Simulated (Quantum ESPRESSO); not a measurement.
# Collinear magnetic orders of AlFe3 with Quantum ESPRESSO, part 2 of 2

Does AlFe3 prefer parallel or opposed moments, or none?

Quantum ESPRESSO 7.5; PBE; plane waves with GBRV 1.5 PBE potentials, no spin-orbit coupling.

So far, absolute magnetization (μB): step 2 (run 1, typed as ferro +++) 6.86.

### Step 6. Run 5, typed as no spin polarisation

pw.in

```
&CONTROL
  calculation = 'scf'
  prefix = 'pwscf'
  outdir = './tmp'
  pseudo_dir = './pseudo'
  disk_io = 'nowf'
/
&SYSTEM
  ibrav = 0
  nat = 4
  ntyp = 2
  ecutwfc = 40
  ecutrho = 280
  nbnd = 35
  occupations = 'smearing'
  smearing = 'fd'
  degauss = 0.00367493
/
&ELECTRONS
  conv_thr = 8d-09
  electron_maxstep = 150
  mixing_beta = 0.3
/
ATOMIC_SPECIES
Al     26.9815 al_pbe_v1.uspp.F.UPF
Fe     55.8450 fe_pbe_v1.5.uspp.F.UPF
CELL_PARAMETERS angstrom
   0.0000000000    2.8871421494    2.8871421494
   2.8871421494    0.0000000000    2.8871421494
   2.8871421494    2.8871421494    0.0000000000
ATOMIC_POSITIONS crystal
Al      0.0000000000    0.0000000000    0.0000000000
Fe      0.5000000000    0.5000000000    0.5000000000
Fe      0.2500000000    0.2500000000    0.2500000000
Fe      0.7500000000    0.7500000000    0.7500000000
K_POINTS automatic
8 8 8 0 0 0
```

Started as:

```bash
$ OMP_NUM_THREADS=1 mpirun -n 2 pw.x -nk 2 -in pw.in > pw.out
```

The program printed:

```text
     [... lines left out ...]
Program PWSCF v.7.5 starts
     [... lines left out ...]
     number of atoms/cell      =            4
     [... lines left out ...]
     number of electrons       =        51.00
     number of Kohn-Sham states=           35
     kinetic-energy cutoff     =      40.0000  Ry
     charge density cutoff     =     280.0000  Ry
     scf convergence threshold =      8.0E-09
     [... lines left out ...]
     48 Sym. Ops., with inversion, found
     [... lines left out ...]
     number of k points=    29  Fermi-Dirac smearing, width (Ry)=  0.0037
     [... lines left out ...]
     iteration # 13     ecut=    40.00 Ry     beta= 0.30
     [... lines left out ...]
     the Fermi energy is    15.4576 ev
!    total energy              =    -757.71395366 Ry
     estimated scf accuracy    <          4.1E-10 Ry
     smearing contrib. (-TS)   =      -0.00626713 Ry
     [... lines left out ...]
     convergence has been achieved in  13 iterations
```

The job ended after 10 s (2 MPI ranks of AMD EPYC 9R45, shared host; peak memory 0.24 GiB).

Numbers from this step:

```
smearing term TS : 0.08527 eV
final state      : non-magnetic (no spin polarisation)
```

### Step 7. Ranking

An order is kept where moments of 0.15 μB or more survive with the typed signs; meshes match where a doubled cell samples the same k points as the first cell.

Orders:

```
                         start        final state  typed order kept  energy over the lowest (meV a seeded atom)  largest site moment (μB)  net moment (μB a cell of the first run)  mesh matched  CPU time (s)
                     ferro +++      ferromagnetic               yes                                           0                     2.453                                    6.145           yes         40.03
antiferro q=(0,1/2,1/2) +-+-+-  antiferromagnetic               yes                                       152.3                     2.461                                 0.001051           yes         798.1
          no spin polarisation       non-magnetic                 -                                       401.7                         0                                        0           yes          19.8
```

### Step 8. The lowest state again, with its states saved

pw.in

```
&CONTROL
  calculation = 'scf'
  prefix = 'pwscf'
  outdir = './tmp'
  pseudo_dir = './pseudo'
  disk_io = 'low'
/
&SYSTEM
  ibrav = 0
  celldm(1) = 8
  nat = 4
  ntyp = 2
  ecutwfc = 40
  ecutrho = 280
  nbnd = 43
  occupations = 'smearing'
  smearing = 'fd'
  degauss = 0.00367493
  nspin = 2
  starting_magnetization(1) = 0
  starting_magnetization(2) = 0.175
/
&ELECTRONS
  conv_thr = 8d-09
  electron_maxstep = 150
  mixing_beta = 0.3
/
ATOMIC_SPECIES
Al     26.9815 al_pbe_v1.uspp.F.UPF
Fe     55.8450 fe_pbe_v1.5.uspp.F.UPF
CELL_PARAMETERS alat
   0.0000000000000    0.6819884931537    0.6819884931537
   0.6819884931537    0.0000000000000    0.6819884931537
   0.6819884931537    0.6819884931537    0.0000000000000
ATOMIC_POSITIONS crystal
Al      0.0000000000    0.0000000000    0.0000000000
Fe      0.5000000000    0.5000000000    0.5000000000
Fe      0.2500000000    0.2500000000    0.2500000000
Fe      0.7500000000    0.7500000000    0.7500000000
K_POINTS automatic
8 8 8 0 0 0
```

The program printed:

```text
     [... lines left out ...]
Program PWSCF v.7.5 starts
     [... lines left out ...]
     number of atoms/cell      =            4
     [... lines left out ...]
     number of electrons       =        51.00
     number of Kohn-Sham states=           43
     kinetic-energy cutoff     =      40.0000  Ry
     charge density cutoff     =     280.0000  Ry
     scf convergence threshold =      8.0E-09
     [... lines left out ...]
     48 Sym. Ops., with inversion, found
     [... lines left out ...]
     number of k points=    29  Fermi-Dirac smearing, width (Ry)=  0.0037
     [... lines left out ...]
     iteration # 15     ecut=    40.00 Ry     beta= 0.30
     [... lines left out ...]
     Magnetic moment per site  (integrated on atomic sphere of radius R)
     atom   1 (R=0.244)  charge=  1.2978  magn= -0.0919
     atom   2 (R=0.244)  charge= 14.4568  magn=  2.4530
     atom   3 (R=0.244)  charge= 14.5060  magn=  2.0027
     atom   4 (R=0.244)  charge= 14.5060  magn=  2.0027
     [... lines left out ...]
     the Fermi energy is    15.5294 ev
!    total energy              =    -757.80252180 Ry
     estimated scf accuracy    <          3.6E-10 Ry
     smearing contrib. (-TS)   =      -0.00230985 Ry
     [... lines left out ...]
     total magnetization       =     6.15 Bohr mag/cell
     absolute magnetization    =     6.86 Bohr mag/cell
     convergence has been achieved in  15 iterations
```

Run time: 24 s. Hardware: 2 MPI ranks; peak memory 0.27 GiB.

This step gave:

* smearing term TS: 0.03143 eV
* magnetization: 6.145 μB
* absolute magnetization: 6.855 μB
* final state: ferromagnetic
* largest moment: 2.453 μB

### Step 9. Löwdin moments

projwfc.x projects the saved states on orthogonalised atomic orbitals of the pseudopotential files.

The program printed:

```text
[banner, memory and clock lines left out]
Program PROJWFC v.7.5 starts

     [... lines left out ...]
     IMPORTANT: XC functional enforced from input :
     Exchange-correlation= PBE
                           (   1   4   3   4   0   0   0)
     Any further DFT definition will be discarded
     Please, verify this is what you really want

     G-vector sticks info

     Check: negative core charge=   -0.000046

     Gaussian broadening (read from input): ngauss,degauss=   0    0.010000

     Calling projwave ....

  Problem Sizes
  natomwfc =           43
  nbnd     =           43
  nkstot   =           58
  npwx     =         1411
  nkb      =           63

     Atomic states used for projection
     (read from pseudopotential files):

     state #   1: atom   1 (Al ), wfc  1 (l=0 m= 1)
     state #   2: atom   1 (Al ), wfc  2 (l=1 m= 1)
     state #   3: atom   1 (Al ), wfc  2 (l=1 m= 2)
     state #   4: atom   1 (Al ), wfc  2 (l=1 m= 3)
     state #   5: atom   2 (Fe ), wfc  1 (l=0 m= 1)
     state #   6: atom   2 (Fe ), wfc  2 (l=1 m= 1)
     state #   7: atom   2 (Fe ), wfc  2 (l=1 m= 2)
     state #   8: atom   2 (Fe ), wfc  2 (l=1 m= 3)
     state #   9: atom   2 (Fe ), wfc  3 (l=2 m= 1)
     state #  10: atom   2 (Fe ), wfc  3 (l=2 m= 2)
     state #  11: atom   2 (Fe ), wfc  3 (l=2 m= 3)
     state #  12: atom   2 (Fe ), wfc  3 (l=2 m= 4)
     state #  13: atom   2 (Fe ), wfc  3 (l=2 m= 5)
     state #  14: atom   2 (Fe ), wfc  4 (l=0 m= 1)
     state #  15: atom   2 (Fe ), wfc  5 (l=1 m= 1)
     state #  16: atom   2 (Fe ), wfc  5 (l=1 m= 2)
     state #  17: atom   2 (Fe ), wfc  5 (l=1 m= 3)
     state #  18: atom   3 (Fe ), wfc  1 (l=0 m= 1)
[...]
state #  32: atom   4 (Fe ), wfc  2 (l=1 m= 1)
     state #  33: atom   4 (Fe ), wfc  2 (l=1 m= 2)
     state #  34: atom   4 (Fe ), wfc  2 (l=1 m= 3)
     state #  35: atom   4 (Fe ), wfc  3 (l=2 m= 1)
     state #  36: atom   4 (Fe ), wfc  3 (l=2 m= 2)
     state #  37: atom   4 (Fe ), wfc  3 (l=2 m= 3)
     state #  38: atom   4 (Fe ), wfc  3 (l=2 m= 4)
     state #  39: atom   4 (Fe ), wfc  3 (l=2 m= 5)
     state #  40: atom   4 (Fe ), wfc  4 (l=0 m= 1)
     state #  41: atom   4 (Fe ), wfc  5 (l=1 m= 1)
     state #  42: atom   4 (Fe ), wfc  5 (l=1 m= 2)
     state #  43: atom   4 (Fe ), wfc  5 (l=1 m= 3)

 [... projections of the bands left out ...]

Lowdin Charges:

     Atom #   1: total charge =   2.3592, s =  0.6264, p =  1.7328, d =  0.0000,
                 spin up      =   1.0756, s =  0.2972,
                 spin up      =   1.0756, p =  0.7785, pz=  0.2595, px=  0.2595, py=  0.2595,
                 spin up      =   1.0756, d =  0.0000, dz2=  0.0000, dxz=  0.0000, dyz=  0.0000, dx2-y2=  0.0000, dxy=  0.0000,
                 spin down    =   1.2835, s =  0.3292,
                 spin down    =   1.2835, p =  0.9543, pz=  0.3181, px=  0.3181, py=  0.3181,
                 spin down    =   1.2835, d =  0.0000, dz2=  0.0000, dxz=  0.0000, dyz=  0.0000, dx2-y2=  0.0000, dxy=  0.0000,
                 polarization =  -0.2079, s = -0.0321, p = -0.1758, d =  0.0000,
     Atom #   2: total charge =  16.0262, s =  2.4124, p =  7.2399, d =  6.3740,
                 spin up      =   9.2295, s =  1.1962,
                 spin up      =   9.2295, p =  3.5620, pz=  1.1873, px=  1.1873, py=  1.1873,
                 spin up      =   9.2295, d =  4.4713, dz2=  0.9444, dxz=  0.8608, dyz=  0.8608, dx2-y2=  0.9444, dxy=  0.8608,
                 spin down    =   6.7968, s =  1.2162,
                 spin down    =   6.7968, p =  3.6779, pz=  1.2260, px=  1.2260, py=  1.2260,
                 spin down    =   6.7968, d =  1.9027, dz2=  0.1909, dxz=  0.5069, dyz=  0.5069, dx2-y2=  0.1909, dxy=  0.5069,
                 polarization =   2.4327, s = -0.0200, p = -0.1159, d =  2.5686,
     Atom #   3: total charge =  16.1631, s =  2.3799, p =  7.2735, d =  6.5097,
                 spin up      =   9.0719, s =  1.1827,
                 spin up      =   9.0719, p =  3.5828, pz=  1.1943, px=  1.1943, py=  1.1943,
                 spin up      =   9.0719, d =  4.3064, dz2=  0.8491, dxz=  0.8694, dyz=  0.8694, dx2-y2=  0.8491, dxy=  0.8694,
                 spin down    =   7.0912, s =  1.1972,
                 spin down    =   7.0912, p =  3.6907, pz=  1.2302, px=  1.2302, py=  1.2302,
                 spin down    =   7.0912, d =  2.2033, dz2=  0.4008, dxz=  0.4672, dyz=  0.4672, dx2-y2=  0.4008, dxy=  0.4672,
                 polarization =   1.9807, s = -0.0145, p = -0.1079, d =  2.1031,
     Atom #   4: total charge =  16.1631, s =  2.3799, p =  7.2735, d =  6.5097,
                 spin up      =   9.0719, s =  1.1827,
                 spin up      =   9.0719, p =  3.5828, pz=  1.1943, px=  1.1943, py=  1.1943,
                 spin up      =   9.0719, d =  4.3064, dz2=  0.8491, dxz=  0.8694, dyz=  0.8694, dx2-y2=  0.8491, dxy=  0.8694,
                 spin down    =   7.0912, s =  1.1972,
                 spin down    =   7.0912, p =  3.6907, pz=  1.2302, px=  1.2302, py=  1.2302,
                 spin down    =   7.0912, d =  2.2033, dz2=  0.4008, dxz=  0.4672, dyz=  0.4672, dx2-y2=  0.4008, dxy=  0.4672,
                 polarization =   1.9807, s = -0.0145, p = -0.1079, d =  2.1031,
     Spilling Parameter:   0.0057
```

Run time: 1.6 s. Hardware: 2 MPI ranks; peak memory 0.09 GiB; 2.8 s of CPU time.

```
atom  moment in the sphere (μB)  Löwdin moment (μB)  Löwdin charge (e)
 Al1                     -0.092              -0.208              2.359
 Fe2                      2.453               2.433             16.026
 Fe3                      2.003               1.981             16.163
 Fe4                      2.003               1.981             16.163
```

### Step 10. Outcome

| Property | Result |
| --- | --- |
| lowest state found | ferromagnetic (from ferro +++) |
| largest site moment | 2.45 μB |
| next state with moments | antiferromagnetic, 152 meV a seeded atom higher |
| state without moments | 402 meV a seeded atom higher |

**Reading.** The largest moment reads 2.45 μB in the sphere and 2.43 μB by Löwdin projection; a site moment hangs on how space is shared out. Only these 3 starts were compared; other wavevectors, canted and longer-period orders were not. 2 further starts did not converge.

[Logs and program files are shortened in this print: banners, set-up blocks, solver, clock and traceback lines can be left out without a mark of their own.]

[Logs are printed without paths, hosts, clocks, repeated set-up lines and the standing remarks that a program may print on its own settings, such as how far it seeks lower states.]

[Hosts, paths, dates, database ids (printed as entryN), source tags and the programs' standing remarks are cut or masked in the printed files.]

[Where a cell is said to come from a database of computed structures, the database is the Materials Project.]
